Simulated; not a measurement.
**TlBr (Pm-3m): thermal expansion from first principles**

Wanted: α(T), C_P(T) and B(T) of TlBr in the quasi-harmonic approximation.

Method: DFT RPBE, scalar-relativistic, plane waves, PAW.

## 1. The starting structure

The structure is cubic, space group Pm-3m (No. 221). The conventional cell has a = 3.980 Å, b = 3.980 Å, c = 3.980 Å, α = 90.00°, β = 90.00°, γ = 90.00°. Tl has 8 Br at 3.45 Å nearest. Nearest to Br lie 8 Tl at 3.45 Å. Farther neighbours and most contacts between anions are not listed.

As a file:

```cif
data_structure
_symmetry_space_group_name_H-M 'P 1'
_symmetry_Int_Tables_number 1
_cell_length_a 3.9800
_cell_length_b 3.9800
_cell_length_c 3.9800
_cell_angle_alpha 90.000
_cell_angle_beta 90.000
_cell_angle_gamma 90.000
_cell_volume 63.04
loop_
_atom_site_label
_atom_site_type_symbol
_atom_site_fract_x
_atom_site_fract_y
_atom_site_fract_z
_atom_site_occupancy
Tl1 Tl 0.00000 0.00000 0.00000 1
Br2 Br 0.50000 0.50000 0.50000 1
```

## 2. Probe on a coarse mesh

A cheap single point shows whether the cell is a metal or an insulator and how far it is from rest; that sets the k-mesh and the occupations of what follows.

input.yaml

```yaml
crystal:
  lattice:
    - [3.98, 0.0, 0.0]
    - [0.0, 3.98, 0.0]
    - [0.0, 0.0, 3.98]
  atoms:
    - { symbol: Tl, position: [0.0, 0.0, 0.0] }
    - { symbol: Br, position: [0.5, 0.5, 0.5] }
kpoints:
  mp_grid: { grid: [4, 4, 4] }
hamiltonian:
  xc: rpbe
scf:
  occupations: { method: gaussian, width: 0.1 }
  lower_state_search: "off"
output:
  forces: true
  stress: true
  eigenvalues: true
```

On the command line:

```sh
> dft run input.yaml --threads 8 --pin off --max-ram 16384MiB --backend cpu --events-out ev --progress --plain --runs-dir out
```

Numbers of over 12 decimals in the logs are rounded to 6 here.

The log of the run:

```text
Engine: dft, aarch64-unknown-linux-gnu
Pseudopotentials: kind: paw
Pseudopotential: Tl, paw, valence charge 13, recommended cutoff 420 eV (normal), Tl.paw
Pseudopotential: Br, paw, valence charge 7, recommended cutoff 420 eV (normal), Br.paw
Functional definition: RPBE
  parameter kappa = 0.804
  parameter beta = 0.066725
  exchange = rpbe_x(kappa = kappa, mu = beta*pi^2/3)
  correlation = pbe_c(beta = beta)
Crystal: 2 atoms, lattice volume = 63.045 Å³
Basis set: ecut = 420 eV, 1237 PW (Γ), exchange–correlation on 54×54×54 points (8 copies of the dense FFT grid, shifted against one another)
Bands: 14, of which v1, the nominal top of the filled ones, is band 10 counted from 1 (9 counted from 0)
Symmetry: 48 space group operations
Space group: Pm-3m (ITA 221), of the structure as read, at distance tolerance 4.0e-5 Å
k-points: 10 of 64
Non-local potential: Tl, projectors of the file, l = 0: 2, l = 1: 2, l = 2: 2, l = 3: 1
Non-local potential: Br, projectors of the file, l = 0: 2, l = 1: 2, l = 2: 2
PAW form: soft (Blöchl's): semilocal exchange-correlation on the pseudo side does not see the compensation charge
PAW frozen core: Tl, regenerated for the run's functional, and the local potential with it (the file was generated under x = pbe(κ = 0.804, μ = 0.219515), c = pbe(β = 0.066725))
PAW frozen core: Br, regenerated for the run's functional, and the local potential with it (the file was generated under x = pbe(κ = 0.804, μ = 0.219515), c = pbe(β = 0.066725))
PAW one-centre angular grid: Tl, 590 points (default); XC on 64 Gauss nodes
PAW one-centre angular grid: Br, 110 points (default); XC on 64 Gauss nodes
Initial density: superposition of atomic densities (neutral atoms: chi_scale 0, normalization atom), corrected by the library's trained network
Initial wavefunctions: pseudopotential atomic-orbital guess
Functional: x = rpbe, c = pbe(β = 0.066725)
SCF iter   1: F=—  HF=-14250.252916 eV  |F-HF|=—  |Δ(HF+E_count)|=         —  Δρ=3.00e-3  dr2=9.39e-3  ethr=1.77e-3  ⟨swp⟩=6.1  Hψ=788  notcnv=0
preconditioner: auto → Resta (q_TF=auto, 2.253 Å⁻¹)  ε∞=3.5  [insulator: Δε(μ)=2.017 eV  Ē_g=13.212 eV  σ=0.100 eV  W_gap=1.00  n_scr=18 (ndim 8)  ℏωp=20.9 eV  f_vac=0.000  D(μ)=0.00/eV (n_scr^D=0)  ε∞_Penn≈3.5]
SCF iter   2: F=—  HF=-14250.250751 eV  |F-HF|=—  |Δ(HF+E_count)|=   2.16e-3  Δρ=1.07e-3  dr2=5.91e-4  ethr=4.69e-5  ⟨swp⟩=2.8  Hψ=318  notcnv=0
SCF iter   3: F=—  HF=-14250.250783 eV  |F-HF|=—  |Δ(HF+E_count)|=   3.18e-5  Δρ=5.05e-4  dr2=1.50e-4  ethr=2.95e-6  ⟨swp⟩=2.1  Hψ=232  notcnv=0
SCF iter   4: F=—  HF=-14250.250858 eV  |F-HF|=—  |Δ(HF+E_count)|=   7.55e-5  Δρ=1.53e-4  dr2=2.22e-5  ethr=7.52e-7  ⟨swp⟩=2.8  Hψ=236  notcnv=0
SCF iter   5: F=—  HF=-14250.250877 eV  |F-HF|=—  |Δ(HF+E_count)|=   1.87e-5  Δρ=2.67e-5  dr2=7.31e-7  ethr=1.11e-7  ⟨swp⟩=2.0  Hψ=216  notcnv=0
SCF iter   6: F=-14250.250878 eV  HF=-14250.250878 eV  |F-HF|=1.53e-8  |Δ(HF+E_count)|=   1.03e-6  Δρ=2.84e-6  dr2=4.26e-9  ethr=5.00e-10  ⟨swp⟩=7.0  Hψ=773  notcnv=0
SCF 1 converged in 6 iterations: F = -14250.250878 eV  dr2 = 4.26e-9
  greatest PAW one-centre occupation: 0.967 electrons in one spin orbital (limit 2), on the Tl atom at site 0 (counted from 0), in its partial waves of l = 2
SCF converged after 6 iterations
Free energy (F): -14250.250878 eV
Harris-Foulkes:  -14250.250878 eV  (|F-HF|=1.53e-8)
Internal energy: -14250.250878 eV  (E = F + TS)
E sigma→0 (E₀):  -14250.250878 eV
Fermi energy:    6.293042 eV
--- Per-component energies (eV) ---
  E_band       = -39.154686
  E_kinetic    = 465.487726
  E_local      = -1222.329248  (includes V_loc(G=0)·N_el)
  E_nonlocal   = 387.326881
  E_hartree    = 428.018519
  E_xc         = -497.146683
  E_vxc        = -245.729608  (∫ρ·V_xc dr)
  E_paw        = -12428.697003  (= ΣΔE_a)
  E_vpaw       = -279.948068  (= ΣTr[D̂ρ^β])
  E_aug_tail   = 0.000033  (compensation charges beyond the density's cutoff)
  E_ewald      = -1382.950630
  E_core_change = 0.039525  (= ΣΔE_core)
  E_smearing   = -0.000000  (= −TS)
  E_closure    = 0.000000  (closes the sum)
  Σ components = -14250.250878   (vs F -14250.250878, Δ=0.00e0)
--- Forces (eV/Å), atoms counted from 1 ---
  atom   1  Tl    -0.00000000     0.00000000     0.00000000
  atom   2  Br     0.00000000     0.00000000    -0.00000000
  max |Σ_I F_I| component: 5.59e-31 eV/Å
--- Stress (GPa, compression-positive) ---
        3.331357       0.000000       0.000000
        0.000000       3.331357       0.000000
        0.000000       0.000000       3.331357
  P = ⅓ Tr σ = 3.3314 GPa (33.314 kbar)
--- Band table (eV; the first three rows and the last of 10) ---
  k-point 0: bands = [... 6 lower, 0.7136, 3.9966, 3.9966, 3.9966, 12.4365, 12.4365, 12.5943, 12.5943]
  k-point 1: bands = [... 6 lower, 0.2504, 4.2274, 4.2274, 4.3935, 9.4783, 11.8544, 11.8544, 12.8087]
  k-point 2: bands = [... 6 lower, -0.1881, 4.4855, 4.4855, 5.2937, 7.2924, 11.1389, 11.1389, 13.4178]
  k-point 9: bands = [... 6 lower, 2.5673, 3.3853, 3.3853, 3.3853, 7.5549, 7.5549, 7.5549, 18.2665]
```

It took 0.4 s on 8 threads of Arm Neoverse V1, shared host; peak memory 0.32 GiB; 1.3 s of CPU time.

A gap read on the k-mesh alone can miss the band edges.

Numbers from this step:

| Quantity | Value |
| --- | --- |
| pressure | 3.331 GPa |
| gap on the k-mesh | 1.999 eV |
| volume per atom | 31.52 Å³/atom |

The start is under 3.3 GPa at this level and looks like an insulator or semiconductor on this mesh.

## 3. Relaxation

Phonons are second derivatives about a minimum, so cell and atoms are relaxed first, inside the symmetry of the start.

input.yaml, the sections that differ from step 2:

```yaml
kpoints:
  mp_grid: { grid: [8, 8, 8] }
scf:
  occupations: { method: gaussian, width: 0.02 }
  lower_state_search: "off"
relax:
  adjacent_minimum: "off"
  f_tol: 0.005
  max_steps: 80
  cell: { stress_tol: 0.05 }
# crystal, hamiltonian, output: as in step 2
```

The log of the run:

```text
[...]
Crystal: 2 atoms, lattice volume = 63.045 Å³
Basis set: ecut = 420 eV, 1237 PW (Γ), exchange–correlation on 54×54×54 points (8 copies of the dense FFT grid, shifted against one another)
Bands: 14, of which v1, the nominal top of the filled ones, is band 10 counted from 1 (9 counted from 0)
Symmetry: 48 space group operations
[...]
k-points: 35 of 512
[...]
SCF iter   1: F=—  HF=-14250.263073 eV  |F-HF|=—  |Δ(HF+E_count)|=         —  Δρ=2.71e-3  dr2=7.15e-3  ethr=1.77e-3  ⟨swp⟩=6.7  Hψ=2860  notcnv=0
[...]
SCF iter   6: F=-14250.261430 eV  HF=-14250.261430 eV  |F-HF|=1.76e-8  |Δ(HF+E_count)|=   8.52e-7  Δρ=3.05e-6  dr2=6.04e-9  ethr=5.00e-10  ⟨swp⟩=6.9  Hψ=2577  notcnv=0
SCF 1 converged in 6 iterations: F = -14250.261430 eV  dr2 = 6.04e-9
[...]
relax step   1: F+E_penalty+E_count = -14250.26143016 eV  Δ(F+E_penalty+E_count) = +0.000e0 eV  max|allowed force component| = 4.602e-30 eV/Å  Δτ_max = 0.0000 Å  P = +3.213 GPa  Ω = 63.045 Å³  (6 SCF iters, dr2 threshold 1.00e-7 eV, accepted)
Crystal: 2 atoms, lattice volume = 68.165 Å³
Basis set: ecut = 420 eV, 1357 PW (Γ), exchange–correlation on 54×54×54 points (8 copies of the dense FFT grid, shifted against one another)
[...]
iter 1 solved again at ethr=6.07e-5 eV; its pass at ethr=3.10e-3 eV (dr2=1.21e-2 eV) is discarded
[...]
SCF iter   6: F=-14250.331886 eV  HF=-14250.331886 eV  |F-HF|=2.60e-8  |Δ(HF+E_count)|=   6.18e-7  Δρ=3.78e-6  dr2=9.65e-9  ethr=1.00e-9  ⟨swp⟩=5.4  Hψ=2294  notcnv=0
SCF 2 converged in 6 iterations: F = -14250.331886 eV  dr2 = 9.65e-9
relax step   2: F+E_penalty+E_count = -14250.33188615 eV  Δ(F+E_penalty+E_count) = -7.046e-2 eV  max|allowed force component| = 4.026e-31 eV/Å  Δτ_max = 0.0000 Å  P = +1.377 GPa  Ω = 68.165 Å³  energy of the carried Pulay correction = -7.300e-4 eV  (6 SCF iters, dr2 threshold 2.00e-7 eV, accepted)
Crystal: 2 atoms, lattice volume = 72.584 Å³
Basis set: ecut = 420 eV, 1365 PW (Γ), exchange–correlation on 54×54×54 points (8 copies of the dense FFT grid, shifted against one another)
[...]
SCF iter   6: F=-14250.353882 eV  HF=-14250.353882 eV  |F-HF|=1.22e-8  |Δ(HF+E_count)|=   1.46e-7  Δρ=2.84e-6  dr2=5.22e-9  ethr=1.00e-9  ⟨swp⟩=5.0  Hψ=2282  notcnv=0
SCF 3 converged in 6 iterations: F = -14250.353882 eV  dr2 = 5.22e-9
relax step   3: F+E_penalty+E_count = -14250.35388170 eV  Δ(F+E_penalty+E_count) = -2.200e-2 eV  max|allowed force component| = 1.019e-30 eV/Å  Δτ_max = 0.0000 Å  P = +0.322 GPa  Ω = 72.584 Å³  energy of the carried Pulay correction = -1.290e-3 eV  (6 SCF iters, dr2 threshold 2.00e-7 eV, accepted)
[...]
relax step   4: F+E_penalty+E_count = -14250.35537395 eV  Δ(F+E_penalty+E_count) = -1.492e-3 eV  max|allowed force component| = 5.161e-31 eV/Å  Δτ_max = 0.0000 Å  P = -0.010 GPa  Ω = 74.377 Å³  energy of the carried Pulay correction = -1.502e-3 eV  (5 SCF iters, dr2 threshold 2.00e-7 eV, accepted)
Basis set: ecut = 420 eV, 1419 PW (Γ), exchange–correlation on 60×60×60 points (8 copies of the dense FFT grid, shifted against one another)
[...]
SCF iter   1: F=—  HF=-14250.356266 eV  |F-HF|=—  |Δ(HF+E_count)|=         —  Δρ=1.49e-4  dr2=2.78e-6  ethr=6.11e-6  ⟨swp⟩=2.5  Hψ=4107  notcnv=0
eigensolver tolerance schedule: the retry pair's looser diagonalisation over-reported the residual by 437.79 of it (diagonalisation noise at 6.35 of the residual, at the tolerance the schedule requests for it); recorded, not acted on — ethr = c·dr2/N_el stays at c = 1.0e-1
[...]
SCF iter   2: F=—  HF=-14250.356300 eV  |F-HF|=—  |Δ(HF+E_count)|=   3.46e-5  Δρ=7.51e-5  dr2=5.85e-7  ethr=1.39e-8  ⟨swp⟩=3.0  Hψ=1047  notcnv=0
[...]
SCF iter   6: F=-14250.356318 eV  HF=-14250.356318 eV  |F-HF|=2.55e-11  |Δ(HF+E_count)|=  3.07e-10  Δρ=1.63e-7  dr2=1.85e-11  ethr=1.00e-12  ⟨swp⟩=6.1  Hψ=2380  notcnv=0
SCF 5 converged in 6 iterations: F = -14250.356318 eV  dr2 = 1.85e-11
[...]
relax step   5: F+E_penalty+E_count = -14250.35631796 eV  Δ(F+E_penalty+E_count) = -9.440e-4 eV  max|allowed force component| = 1.046e-30 eV/Å  Δτ_max = 0.0000 Å  P = -0.023 GPa  Ω = 74.377 Å³  stress off target by 2.28e-2 GPa  SCF on the basis re-selected at this cell (its energy is not comparable with the rows above)  (6 SCF iters)
basis re-selected at this cell: Δ(F+E_penalty+E_count) = -9.440e-4 eV, ΔP = -0.013 GPa vs the last step (what re-selecting the basis moved, of the pressure what is left beyond the Pulay correction that the steps carried, after the strain that the cell walked since its last selection, with what the two solves' SCF thresholds leave and, on support functions, any second-order correction that the steps lacked; it is no measure of the basis error at this ecutwfc). The dense FFT grid was sized anew with the basis: this SCF ran on 30×30×30 points, the steps before it on 27×27×27, so part of this shift can come from that change (see relax.cell in the input reference). [rest of the remark cut]
SCF converged after 6 iterations
Free energy (F): -14250.356318 eV
[...]
Internal energy: -14250.356318 eV  (E = F + TS)
E sigma→0 (E₀):  -14250.356318 eV
Fermi energy:    4.481699 eV
[...]
--- Stress (GPa, compression-positive) ---
       -0.022752      -0.000000       0.000000
       -0.000000      -0.022752       0.000000
        0.000000       0.000000      -0.022752
  P = ⅓ Tr σ = -0.0228 GPa (-0.228 kbar)
--- Band table (eV; the first three rows and the last of 35) ---
  k-point 0: bands = [... 6 lower, -0.9654, 2.6269, 2.6269, 2.6269, 10.0249, 10.0249, 10.0249, 10.8468]
  k-point 1: bands = [... 6 lower, -1.0193, 2.6555, 2.6728, 2.6728, 8.9063, 9.8916, 9.8916, 10.9466]
  k-point 2: bands = [... 6 lower, -1.1570, 2.7884, 2.7884, 2.7963, 7.4115, 9.5649, 9.5649, 11.2367]
  k-point 34: bands = [... 6 lower, 0.4416, 2.1221, 2.1221, 2.1221, 6.1242, 6.1242, 6.1242, 15.3749]
--- Relaxed structure (4 steps of the walk, 4 accepted, 1 SCFs on fresh bases) ---
  F+E_penalty+E_count = -14250.35631796 eV   max|allowed force component| = 1.046e-30 eV/Å   (the final SCF, on the basis selected at the relaxed cell)
  cell:  # Å, volume = 74.3774 Å³
    - [4.205461, 0, 0]
    - [0, 4.205461, 0]
    - [0, 0, 4.205461]
  atoms:
    - { symbol: Tl, position: [0, 0, 0] }
    - { symbol: Br, position: [0.5, 0.5, 0.5] }
```

It took 2.3 s on 8 threads; peak memory 0.4 GiB.

The steps of the relaxation:

| step | energy less that of the first step (eV) | largest force component (eV/Å) | pressure (GPa) | volume (Å³) |
| --- | --- | --- | --- | --- |
| 1 | 0.0000 | 0.0000 | 3.21 | 63.04 |
| 2 | -0.0705 | 0.0000 | 1.38 | 68.16 |
| 3 | -0.0925 | 0.0000 | 0.32 | 72.58 |
| 4 | -0.0939 | 0.0000 | -0.01 | 74.38 |
| 5* | -0.0949 | 0.0000 | -0.02 | 74.38 |

Relaxation steps marked * repeat the geometry before them on a plane-wave basis chosen anew for their cell, so energy and pressure can jump there.

Forces are held to the 48 operations that the run works with; a distortion that breaks them can't arise in this run.

| conventional cell, symmetrised | before | after | change |
| --- | --- | --- | --- |
| a (Å) | 3.980 | 4.205 | +5.7 % |
| b (Å) | 3.980 | 4.205 | +5.7 % |
| c (Å) | 3.980 | 4.205 | +5.7 % |
| volume (Å³/atom) | 31.52 | 37.19 | +18.0 % |

The relaxed structure:

```
Tl Br
1.0
     4.20546    0.00000    0.00000
     0.00000    4.20546    0.00000
     0.00000    0.00000    4.20546
Tl Br
1 1
Direct
  0.00000 0.00000 0.00000
  0.50000 0.50000 0.50000
```

This step gave:

```yaml
pressure: -0.02275 GPa
gap_on_the_k_mesh: 2.391 eV
volume_per_atom: 37.19 Å³/atom
```

The relaxation ends with a pressure of -0.02 GPa.

## 4. A second relaxation

The relaxation is run once more from where the first one ended, as the script does after a large change of volume or of the gap, with mesh and occupations reviewed.

input.yaml, the sections that differ from step 3:

```yaml
crystal:
  lattice:
    - [4.2054606243, 0.0, 0.0]
    - [0.0, 4.2054606243, 0.0]
    - [0.0, 0.0, 4.2054606243]
  atoms:
    - { symbol: Tl, position: [0.0, 0.0, 0.0] }
    - { symbol: Br, position: [0.5, 0.5, 0.5] }
kpoints:
  mp_grid: { grid: [6, 6, 6] }
# hamiltonian, scf, output, relax: as in step 3
```

The log of the run:

```text
[...]
Crystal: 2 atoms, lattice volume = 74.377 Å³
Basis set: ecut = 420 eV, 1419 PW (Γ), exchange–correlation on 60×60×60 points (8 copies of the dense FFT grid, shifted against one another)
Bands: 14, of which v1, the nominal top of the filled ones, is band 10 counted from 1 (9 counted from 0)
Symmetry: 48 space group operations
[...]
k-points: 20 of 216
[...]
k-point 19: bands = [... 6 lower, 0.4414, 2.1224, 2.1224, 2.1224, 6.1242, 6.1242, 6.1242, 15.3751]
--- Relaxed structure (1 steps of the walk, 1 accepted, 1 SCFs on fresh bases) ---
[...]
cell:  # Å, volume = 74.3774 Å³
    - [4.2054606243, 0.0, 0.0]
    - [0.0, 4.2054606243, 0.0]
    - [0.0, 0.0, 4.2054606243]
  atoms:
    - { symbol: Tl, position: [0.0, 0.0, 0.0] }
    - { symbol: Br, position: [0.5, 0.5, 0.5] }
[key lines of the parts left out:]
SCF converged after 5 iterations
Free energy (F): -14250.356142 eV
Fermi energy:    4.481851 eV
P = ⅓ Tr σ = -0.0207 GPa (-0.207 kbar)
```

The job ended after 0.87 s (8 threads; peak memory 0.37 GiB; 4.2 s of CPU time).

Little changed from the start: no atom moved by 0.005 Å and no cell edge by 0.1 %.

This step gave:

```yaml
pressure: -0.02070 GPa
```

## 5. Tight relaxation

The thresholds are tightened for a last relaxation ahead of the phonons, and where mesh or smearing change with them the cell follows.

input.yaml, the sections that differ from step 4:

```yaml
scf:
  occupations: { method: fixed }
  lower_state_search: "off"
relax:
  adjacent_minimum: "off"
  f_tol: 0.001
  max_steps: 60
  cell: { stress_tol: 0.01 }
# crystal, kpoints, hamiltonian, output: as in step 4
```

The log of the run:

```text
[...]
Crystal: 2 atoms, lattice volume = 74.377 Å³
Basis set: ecut = 420 eV, 1419 PW (Γ), exchange–correlation on 60×60×60 points (8 copies of the dense FFT grid, shifted against one another)
Bands: 14, of which v1, the nominal top of the filled ones, is band 10 counted from 1 (9 counted from 0)
Symmetry: 48 space group operations
[...]
k-points: 20 of 216
[...]
k-point 19: bands = [... 6 lower, 0.4607, 2.1333, 2.1333, 2.1333, 6.1372, 6.1372, 6.1372, 15.4008]
--- Relaxed structure (3 steps of the walk, 3 accepted, 1 SCFs on fresh bases) ---
[...]
cell:  # Å, volume = 74.2577 Å³
    - [4.203205, 0.0, 0.0]
    - [0.0, 4.203205, 0.0]
    - [0, 0.0, 4.203205]
  atoms:
    - { symbol: Tl, position: [0, 0, 0] }
    - { symbol: Br, position: [0.500000, 0.500000, 0.500000] }
[key lines of the parts left out:]
SCF converged after 9 iterations
Free energy (F): -14250.356156 eV
Fermi energy:    3.303698 eV
P = ⅓ Tr σ = -0.0000 GPa (-0.000 kbar)
```

Run time: 1.4 s. Hardware: 8 threads; peak memory 0.37 GiB; 7.6 s of CPU time.

Little changed from the start: no atom moved by 0.005 Å and no cell edge by 0.1 %.

This step gave:

```yaml
pressure: -4.57e-5 GPa
gap_on_the_k_mesh: 2.388 eV
volume_per_atom: 37.13 Å³/atom
```

The residual pressure is -4.6e-5 GPa, small enough for phonons.

[end of part 1 of 3]

[Logs are printed without paths, hosts, clocks, repeated set-up lines and the standing remarks that a program may print on its own settings, such as how far it seeks lower states.]

[Hosts, paths, dates, database ids (printed as entryN), source tags and the programs' standing remarks are cut or masked in the printed files.]

[A step with changed settings may run another functional than the one named; its input shows which.]
